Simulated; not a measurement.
## Preparing Cs2SiF6 (Fm-3m) as a host crystal

Aim: the runs on the perfect crystal Cs2SiF6 (Fm-3m) that a defect calculation needs first.

Program: an electronic-structure code. Level of theory: plane-wave PAW DFT, PBEsol; single point of the host's primitive cell on a dense mesh, in the first sound run; inputs show where later runs differ. Results are calculated unless marked as measured.

### Step 1. Set-up

It takes space group Fm-3m (No. 225, cubic). Conventional cell: a = 8.845 Å, b = 8.845 Å, c = 8.845 Å, α = 90.00°, β = 90.00°, γ = 90.00°. Nearest to Cs lie 12 F at 3.17 Å. Nearest to Si lie 6 F at 1.71 Å. Nearest to F lie 1 Si at 1.71 Å and 4 Cs at 3.17 Å. Farther neighbours and most contacts between anions are not listed.

### Step 2. Primitive cell on a dense mesh

A dense mesh gives the host's converged energy, against which the supercell's sampling is tested.

dense/input.yaml reads:

```yaml
crystal:
  lattice:
    - [0.0, 4.4226270015, 4.4226270015]
    - [4.4226270015, 0.0, 4.4226270015]
    - [4.4226270015, 4.4226270015, 0.0]
  atoms:
    - { symbol: Cs, position: [0.75, 0.75, 0.75] }
    - { symbol: Cs, position: [0.25, 0.25, 0.25] }
    - { symbol: Si, position: [0.0, 0.0, 0.0] }
    - { symbol: F, position: [0.8069211285, 0.1930788715, 0.8069211285] }
    - { symbol: F, position: [0.1930788715, 0.1930788715, 0.8069211285] }
    - { symbol: F, position: [0.8069211285, 0.8069211285, 0.1930788715] }
    - { symbol: F, position: [0.1930788715, 0.8069211285, 0.1930788715] }
    - { symbol: F, position: [0.1930788715, 0.8069211285, 0.8069211285] }
    - { symbol: F, position: [0.8069211285, 0.1930788715, 0.1930788715] }
basis:
  ecutwfc: 420
  xc_grid: 2
hamiltonian:
  xc: pbesol
kpoints:
  mp_grid: { grid: [6, 6, 6] }
scf:
  occupations: { method: fermi_dirac, width: 0.01 }
  max_iter: 80
```

Run with:

```console
$ dft run input.yaml --threads 4 --pin off --max-ram 13189MiB --backend cpu --events-out ev --progress --plain --runs-dir out
```

Numbers of over 12 decimals in the logs are rounded to 6 here.

What it wrote:

```text
Engine: dft, aarch64-unknown-linux-gnu
Pseudopotentials: kind: paw
Pseudopotential: Cs, paw, valence charge 9, recommended cutoff 420 eV (normal), Cs.paw
Pseudopotential: Si, paw, valence charge 4, recommended cutoff 420 eV (normal), Si.paw
Pseudopotential: F, paw, valence charge 7, recommended cutoff 420 eV (normal), F.paw
Functional definition: PBEsol
  exchange = pbesol_x
  correlation = pbesol_c
Crystal: 9 atoms, lattice volume = 173.010 Å³
Basis set: ecut = 420 eV, 3383 PW (Γ), exchange–correlation on 90×90×90 points (8 copies of the dense FFT grid, shifted against one another)
Bands: 41, of which v1, the nominal top of the filled ones, is band 32 counted from 1 (31 counted from 0)
Symmetry: 48 space group operations
Space group: Fm-3m (ITA 225), of the structure as read, at distance tolerance 5.6e-5 Å
k-points: 16 of 216
Non-local potential: Cs, projectors of the file, l = 0: 3, l = 1: 2, l = 2: 2, l = 3: 2
Non-local potential: Si, projectors of the file, l = 0: 2, l = 1: 2, l = 2: 2
Non-local potential: F, projectors of the file, l = 0: 2, l = 1: 2, l = 2: 1
PAW form: soft (Blöchl's): semilocal exchange-correlation on the pseudo side does not see the compensation charge
PAW frozen core: Cs, regenerated for the run's functional, and the local potential with it (the file was generated under x = pbe(κ = 0.804, μ = 0.219515), c = pbe(β = 0.066725))
PAW frozen core: Si, regenerated for the run's functional, and the local potential with it (the file was generated under x = pbe(κ = 0.804, μ = 0.219515), c = pbe(β = 0.066725))
PAW frozen core: F, regenerated for the run's functional, and the local potential with it (the file was generated under x = pbe(κ = 0.804, μ = 0.219515), c = pbe(β = 0.066725))
PAW one-centre angular grid: Cs, 194 points (default); XC on 64 Gauss nodes
PAW one-centre angular grid: Si, 110 points (default); XC on 64 Gauss nodes
PAW one-centre angular grid: F, 110 points (default); XC on 64 Gauss nodes
Initial density: superposition of atomic densities (neutral atoms: chi_scale 0, normalization atom), corrected by the library's trained network
Initial wavefunctions: pseudopotential atomic-orbital guess
Functional: x = pbesol(κ = 0.804, μ = 0.123457), c = pbesol(β = 0.046)
SCF iter   1: F=—  HF=-16607.888880 eV  |F-HF|=—  |Δ(HF+E_count)|=         —  Δρ=1.05e-2  dr2=1.15e-1  ethr=1.77e-3  ⟨swp⟩=8.3  Hψ=3308  notcnv=0
preconditioner: auto → Resta (q_TF=auto, 2.312 Å⁻¹)  ε∞=2.8  [insulator: Δε(μ)=7.041 eV  Ē_g=16.632 eV  σ=0.010 eV  W_gap=1.00  n_scr=26 (ndim 8)  ℏωp=22.6 eV  f_vac=0.174  D(μ)=0.00/eV (n_scr^D=0)  ε∞_Penn≈2.8]
SCF iter   2: F=—  HF=-16607.853913 eV  |F-HF|=—  |Δ(HF+E_count)|=   3.50e-2  Δρ=1.65e-3  dr2=1.65e-3  ethr=1.79e-4  ⟨swp⟩=2.1  Hψ=1351  notcnv=0  defer=52
SCF iter   3: F=—  HF=-16607.853833 eV  |F-HF|=—  |Δ(HF+E_count)|=   8.08e-5  Δρ=6.02e-4  dr2=4.21e-4  ethr=2.58e-6  ⟨swp⟩=2.0  Hψ=1207  notcnv=0  defer=20
automatic band count: iteration 3 solves 39 bands in place of 41: the levels show a gap, and the empty bands left out lie too high to hold charge; the band table lists the bands solved (type scf.n_extra_bands for more)
SCF iter   4: F=—  HF=-16607.853973 eV  |F-HF|=—  |Δ(HF+E_count)|=   1.40e-4  Δρ=9.12e-5  dr2=1.66e-5  ethr=6.58e-7  ⟨swp⟩=2.3  Hψ=1075  notcnv=0  defer=20
SCF iter   5: F=—  HF=-16607.854084 eV  |F-HF|=—  |Δ(HF+E_count)|=   1.11e-4  Δρ=1.97e-5  dr2=8.38e-7  ethr=2.59e-8  ⟨swp⟩=2.5  Hψ=1055  notcnv=0  defer=20
SCF iter   6: F=-16607.854084 eV  HF=-16607.854084 eV  |F-HF|=9.33e-9  |Δ(HF+E_count)|=   3.46e-7  Δρ=3.82e-6  dr2=3.83e-8  ethr=2.70e-10  ⟨swp⟩=2.6  Hψ=1217  notcnv=0
SCF 1 converged in 6 iterations: F = -16607.854084 eV  dr2 = 3.83e-8
  greatest PAW one-centre occupation: 0.929 electrons in one spin orbital (limit 2), on the F atom at site 6 (counted from 0), in its partial waves of l = 0
SCF converged after 6 iterations
Free energy (F): -16607.854084 eV
Harris-Foulkes:  -16607.854084 eV  (|F-HF|=9.33e-9)
Internal energy: -16607.854084 eV  (E = F + TS)
E sigma→0 (E₀):  -16607.854084 eV
Fermi energy:    4.485619 eV
--- Per-component energies (eV) ---
  E_band       = -368.707922
  E_kinetic    = 1577.360825
  E_local      = -5312.144985  (includes V_loc(G=0)·N_el)
  E_nonlocal   = 526.325731
  E_hartree    = 2097.885476
  E_xc         = -876.452351
  E_vxc        = -913.791264  (∫ρ·V_xc dr)
  E_paw        = -11628.942371  (= ΣΔE_a)
  E_vpaw       = -442.238454  (= ΣTr[D̂ρ^β])
  E_aug_tail   = 0.012077  (compensation charges beyond the density's cutoff)
  E_ewald      = -2992.473023
  E_core_change = 0.574537  (= ΣΔE_core)
  E_smearing   = -0.000000  (= −TS)
  E_closure    = 0.000000  (closes the sum)
  Σ components = -16607.854084   (vs F -16607.854084, Δ=0.00e0)
```

The job ended after 1.2 s (4 threads of Arm Neoverse V2, shared host; peak memory 0.52 GiB).

### Step 3. Self-consistent run

This step: plane-wave PAW DFT, PBEsol; single point of the defect-free supercell, a test of its k-points.

System of this step: Cs2SiF6 (Fm-3m). The structure is cubic, space group Fm-3m (No. 225). The conventional cell has a = 8.845 Å, b = 8.845 Å, c = 8.845 Å, α = 90.00°, β = 90.00°, γ = 90.00°. Nearest to Cs lie 12 F at 3.17 Å. Nearest to Si lie 6 F at 1.71 Å. Nearest to F lie 1 Si at 1.71 Å and 4 Cs at 3.17 Å. Farther neighbours and most contacts between anions are not listed.

pristine.sampling/input.yaml reads:

```yaml
crystal:
  lattice:
    - [8.8452540031, 0.0, 0.0]
    - [0.0, 8.8452540031, 0.0]
    - [0.0, 0.0, 8.8452540031]
  atoms:
    - { symbol: Cs, position: [0.25, 0.25, 0.75] }
    - { symbol: Cs, position: [0.25, 0.75, 0.25] }
    - { symbol: Cs, position: [0.75, 0.25, 0.25] }
    - { symbol: Cs, position: [0.75, 0.75, 0.75] }
    - { symbol: Cs, position: [0.25, 0.25, 0.25] }
    - { symbol: Cs, position: [0.25, 0.75, 0.75] }
    - { symbol: Cs, position: [0.75, 0.25, 0.75] }
    - { symbol: Cs, position: [0.75, 0.75, 0.25] }
    - { symbol: Si, position: [0.0, 0.0, 0.0] }
    - { symbol: Si, position: [0.0, 0.5, 0.5] }
    - { symbol: Si, position: [0.5, 0.0, 0.5] }
    - { symbol: Si, position: [0.5, 0.5, 0.0] }
    - { symbol: F, position: [0.0, 0.3069211285, 0.5] }
    - { symbol: F, position: [0.0, 0.8069211285, 0.0] }
    - { symbol: F, position: [0.5, 0.3069211285, 0.0] }
    - { symbol: F, position: [0.5, 0.8069211285, 0.5] }
    - { symbol: F, position: [0.0, 0.0, 0.1930788715] }
    - { symbol: F, position: [0.0, 0.5, 0.6930788715] }
    - { symbol: F, position: [0.5, 0.0, 0.6930788715] }
    - { symbol: F, position: [0.5, 0.5, 0.1930788715] }
    - { symbol: F, position: [0.0, 0.0, 0.8069211285] }
    - { symbol: F, position: [0.0, 0.5, 0.3069211285] }
    - { symbol: F, position: [0.5, 0.0, 0.3069211285] }
    - { symbol: F, position: [0.5, 0.5, 0.8069211285] }
    - { symbol: F, position: [0.0, 0.1930788715, 0.0] }
    - { symbol: F, position: [0.0, 0.6930788715, 0.5] }
    - { symbol: F, position: [0.5, 0.1930788715, 0.5] }
    - { symbol: F, position: [0.5, 0.6930788715, 0.0] }
    - { symbol: F, position: [0.3069211285, 0.0, 0.5] }
    - { symbol: F, position: [0.3069211285, 0.5, 0.0] }
    - { symbol: F, position: [0.8069211285, 0.0, 0.0] }
    - { symbol: F, position: [0.8069211285, 0.5, 0.5] }
    - { symbol: F, position: [0.1930788715, 0.0, 0.0] }
    - { symbol: F, position: [0.1930788715, 0.5, 0.5] }
    - { symbol: F, position: [0.6930788715, 0.0, 0.5] }
    - { symbol: F, position: [0.6930788715, 0.5, 0.0] }
basis:
  ecutwfc: 420
  xc_grid: 2
hamiltonian:
  xc: pbesol
kpoints:
  mp_grid: { grid: [1, 1, 1], shift: [0.25, 0.25, 0.25] }
scf:
  occupations: { method: fermi_dirac, width: 0.01 }
  max_iter: 80
```

What it wrote:

```text
[...]
Crystal: 36 atoms, lattice volume = 692.040 Å³
Basis set: ecut = 420 eV, 13517 PW (Γ), exchange–correlation on 120×120×120 points (8 copies of the dense FFT grid, shifted against one another)
Bands: 164, of which v1, the nominal top of the filled ones, is band 128 counted from 1 (127 counted from 0)
Symmetry: 48 space group operations
k-points: 1
[...]
SCF iter   1: F=—  HF=-66431.554096 eV  |F-HF|=—  |Δ(HF+E_count)|=         —  Δρ=1.04e-2  dr2=4.57e-1  ethr=1.77e-3  ⟨swp⟩=7.0  Hψ=763  notcnv=0  defer=9
[...]
SCF iter   6: F=-66431.417500 eV  HF=-66431.417500 eV  |F-HF|=1.10e-8  |Δ(HF+E_count)|=   1.62e-6  Δρ=6.50e-6  dr2=2.39e-7  ethr=2.70e-10  ⟨swp⟩=3.0  Hψ=292  notcnv=0
SCF 1 converged in 6 iterations: F = -66431.417500 eV  dr2 = 2.39e-7
[...]
SCF converged after 6 iterations
Free energy (F): -66431.417500 eV
[...]
Internal energy: -66431.417500 eV  (E = F + TS)
E sigma→0 (E₀):  -66431.417500 eV
Fermi energy:    4.786386 eV
[...]
```

Elapsed: 1.6 s, on 4 threads; peak memory 0.89 GiB; 5.3 s of CPU time.

This step gave:

```
energy over dense mesh : -3.23e-5 eV/atom
```

### Step 4. Defect free supercell relaxed from its symmetric sites

This cell, the one that will hold the defects, is built from the relaxed host. Its coarser k-points can move the atoms a little, so it is relaxed from the symmetric sites, as the reference for the test of stability.

This step: plane-wave PAW DFT, PBEsol; relaxation of the defect-free supercell from its symmetric sites.

pristine.symmetric/input.yaml, as its differences from pristine.sampling/input.yaml of step 3:

```diff
@@ -52 +52,12 @@
   max_iter: 80
+output:
+  forces: true
+relax:
+  f_tol: 0.01
+  max_steps: 60
+  escape_saddle: false
+checkpoint:
+  write: "../pristine.symmetric.run"
+  compress: false
+  write_wavefunctions: false
+  write_every: 100000
```

What it wrote:

```text
[... repeated set-up lines and file paths are left out, and long positions are rounded to six places ...]
[...]
Crystal: 36 atoms, lattice volume = 692.040 Å³
Basis set: ecut = 420 eV, 13517 PW (Γ), exchange–correlation on 120×120×120 points (8 copies of the dense FFT grid, shifted against one another)
Bands: 164, of which v1, the nominal top of the filled ones, is band 128 counted from 1 (127 counted from 0)
Symmetry: 48 space group operations
k-points: 1
[...]
SCF iter   1: F=—  HF=-66431.554096 eV  |F-HF|=—  |Δ(HF+E_count)|=         —  Δρ=1.04e-2  dr2=4.57e-1  ethr=1.77e-3  ⟨swp⟩=7.0  Hψ=763  notcnv=0  defer=9
[...]
SCF iter   6: F=-66431.417500 eV  HF=-66431.417500 eV  |F-HF|=2.35e-8  |Δ(HF+E_count)|=   1.39e-6  Δρ=3.47e-6  dr2=1.40e-7  ethr=9.77e-10  ⟨swp⟩=4.0  Hψ=482  notcnv=0
SCF 1 converged in 6 iterations: F = -66431.417500 eV  dr2 = 1.40e-7
[...]
relax step   1: F+E_penalty+E_count = -66431.41750038 eV  Δ(F+E_penalty+E_count) = +0.000e0 eV  max|allowed force component| = 2.524e-3 eV/Å  Δτ_max = 0.0000 Å  (6 SCF iters, dr2 threshold 2.50e-6 eV, accepted)
[...]
iter 1 solved again at ethr=1.52e-10 eV; its pass at ethr=3.10e-3 eV (dr2=3.88e-7 eV) is discarded
[...]
SCF iter   3: F=-66431.417500 eV  HF=-66431.417500 eV  |F-HF|=1.69e-8  |Δ(HF+E_count)|=   3.35e-8  Δρ=3.26e-6  dr2=8.39e-8  ethr=3.91e-11  ⟨swp⟩=3.0  Hψ=480  notcnv=0
SCF 2 converged in 3 iterations: F = -66431.417500 eV  dr2 = 8.39e-8
relax step   2: F+E_penalty+E_count = -66431.41750038 eV  Δ(F+E_penalty+E_count) = -5.821e-11 eV  max|allowed force component| = 2.521e-3 eV/Å  Δτ_max = 0.0000 Å  (3 SCF iters, accepted)
SCF converged after 3 iterations
Free energy (F): -66431.417500 eV
[...]
Internal energy: -66431.417500 eV  (E = F + TS)
E sigma→0 (E₀):  -66431.417500 eV
Fermi energy:    4.786372 eV
[...]
--- Forces (eV/Å), atoms counted from 1 ---
  atom   1  Cs     0.00252068     0.00252068     0.00252068
  atom   2  Cs     0.00252068     0.00252068     0.00252068
  atom   3  Cs     0.00252068     0.00252068     0.00252068
  atom   4  Cs     0.00252068     0.00252068     0.00252068
  atom   5  Cs    -0.00252068    -0.00252068    -0.00252068
  atom   6  Cs    -0.00252068    -0.00252068    -0.00252068
  atom   7  Cs    -0.00252068    -0.00252068    -0.00252068
  atom   8  Cs    -0.00252068    -0.00252068    -0.00252068
  atom   9  Si    -0.00000000    -0.00000000    -0.00000000
  atom  10  Si    -0.00000000    -0.00000000    -0.00000000
  atom  11  Si    -0.00000000    -0.00000000    -0.00000000
  atom  12  Si    -0.00000000    -0.00000000    -0.00000000
  atom  13  F      0.00030729    -0.00039405     0.00030729
  atom  14  F      0.00030729    -0.00039405     0.00030729
  atom  15  F      0.00030729    -0.00039405     0.00030729
  atom  16  F      0.00030729    -0.00039405     0.00030729
  atom  17  F     -0.00030729    -0.00030729     0.00039405
  atom  18  F     -0.00030729    -0.00030729     0.00039405
  atom  19  F     -0.00030729    -0.00030729     0.00039405
  atom  20  F     -0.00030729    -0.00030729     0.00039405
  atom  21  F      0.00030729     0.00030729    -0.00039405
  atom  22  F      0.00030729     0.00030729    -0.00039405
  atom  23  F      0.00030729     0.00030729    -0.00039405
  atom  24  F      0.00030729     0.00030729    -0.00039405
  atom  25  F     -0.00030729     0.00039405    -0.00030729
  atom  26  F     -0.00030729     0.00039405    -0.00030729
  atom  27  F     -0.00030729     0.00039405    -0.00030729
  atom  28  F     -0.00030729     0.00039405    -0.00030729
  atom  29  F     -0.00039405     0.00030729     0.00030729
  atom  30  F     -0.00039405     0.00030729     0.00030729
  atom  31  F     -0.00039405     0.00030729     0.00030729
  atom  32  F     -0.00039405     0.00030729     0.00030729
  atom  33  F      0.00039405    -0.00030729    -0.00030729
  atom  34  F      0.00039405    -0.00030729    -0.00030729
  atom  35  F      0.00039405    -0.00030729    -0.00030729
  atom  36  F      0.00039405    -0.00030729    -0.00030729
  max |Σ_I F_I| component: 2.17e-18 eV/Å
--- Relaxed structure (2 steps of the walk, 2 accepted, 0 SCFs on fresh bases) ---
  F+E_penalty+E_count = -66431.41750038 eV   max|allowed force component| = 2.521e-3 eV/Å
  atoms:
    - { symbol: Cs, position: [0.25, 0.25, 0.750000] }
    - { symbol: Cs, position: [0.25, 0.750000, 0.25] }
    - { symbol: Cs, position: [0.750000, 0.25, 0.25] }
    - { symbol: Cs, position: [0.750000, 0.750000, 0.750000] }
    - { symbol: Cs, position: [0.25, 0.25, 0.25] }
    - { symbol: Cs, position: [0.25, 0.750000, 0.750000] }
    - { symbol: Cs, position: [0.750000, 0.25, 0.750000] }
    - { symbol: Cs, position: [0.750000, 0.750000, 0.25] }
    - { symbol: Si, position: [0.0, 0.0, 0.0] }
    - { symbol: Si, position: [0.0, 0.5, 0.5] }
    - { symbol: Si, position: [0.5, 0.0, 0.5] }
    - { symbol: Si, position: [0.5, 0.5, 0.0] }
    - { symbol: F, position: [0.0, 0.3069211285, 0.5] }
    - { symbol: F, position: [0.0, 0.8069211285, 0.0] }
    - { symbol: F, position: [0.5, 0.3069211285, 0.0] }
    - { symbol: F, position: [0.5, 0.8069211285, 0.5] }
    - { symbol: F, position: [0.0, 0.0, 0.1930788715] }
    - { symbol: F, position: [0.0, 0.5, 0.6930788715] }
    - { symbol: F, position: [0.5, 0.0, 0.6930788715] }
    - { symbol: F, position: [0.5, 0.5, 0.1930788715] }
    - { symbol: F, position: [0.0, 0.0, 0.8069211285] }
    - { symbol: F, position: [0.0, 0.5, 0.3069211285] }
    - { symbol: F, position: [0.5, 0.0, 0.3069211285] }
    - { symbol: F, position: [0.5, 0.5, 0.8069211285] }
    - { symbol: F, position: [0.0, 0.1930788715, 0.0] }
    - { symbol: F, position: [0.0, 0.6930788715, 0.5] }
    - { symbol: F, position: [0.5, 0.1930788715, 0.5] }
    - { symbol: F, position: [0.5, 0.6930788715, 0.0] }
    - { symbol: F, position: [0.3069211285, 0.0, 0.5] }
    - { symbol: F, position: [0.3069211285, 0.5, 0.0] }
    - { symbol: F, position: [0.8069211285, 0.0, 0.0] }
    - { symbol: F, position: [0.8069211285, 0.5, 0.5] }
    - { symbol: F, position: [0.1930788715, 0.0, 0.0] }
    - { symbol: F, position: [0.1930788715, 0.5, 0.5] }
    - { symbol: F, position: [0.6930788715, 0.0, 0.5] }
    - { symbol: F, position: [0.6930788715, 0.5, 0.0] }
```

Elapsed: 3.1 s, on 4 threads; peak memory 0.9 GiB.

Hardly anything moved in the relaxation; the energy changed by under 0.2 meV an atom.

(Continued in part 2 of 2.)

[Logs are printed without paths, hosts, clocks, repeated set-up lines and the standing remarks that a program may print on its own settings, such as how far it seeks lower states.]

[Hosts, paths, dates, database ids (printed as entryN), source tags and the programs' standing remarks are cut or masked in the printed files.]

[Runs of the host that timed out are not shown.]

[For some hosts the program warned that the k-mesh of the response run may be too coarse for force constants and the static dielectric constant; such warnings are not always shown.]
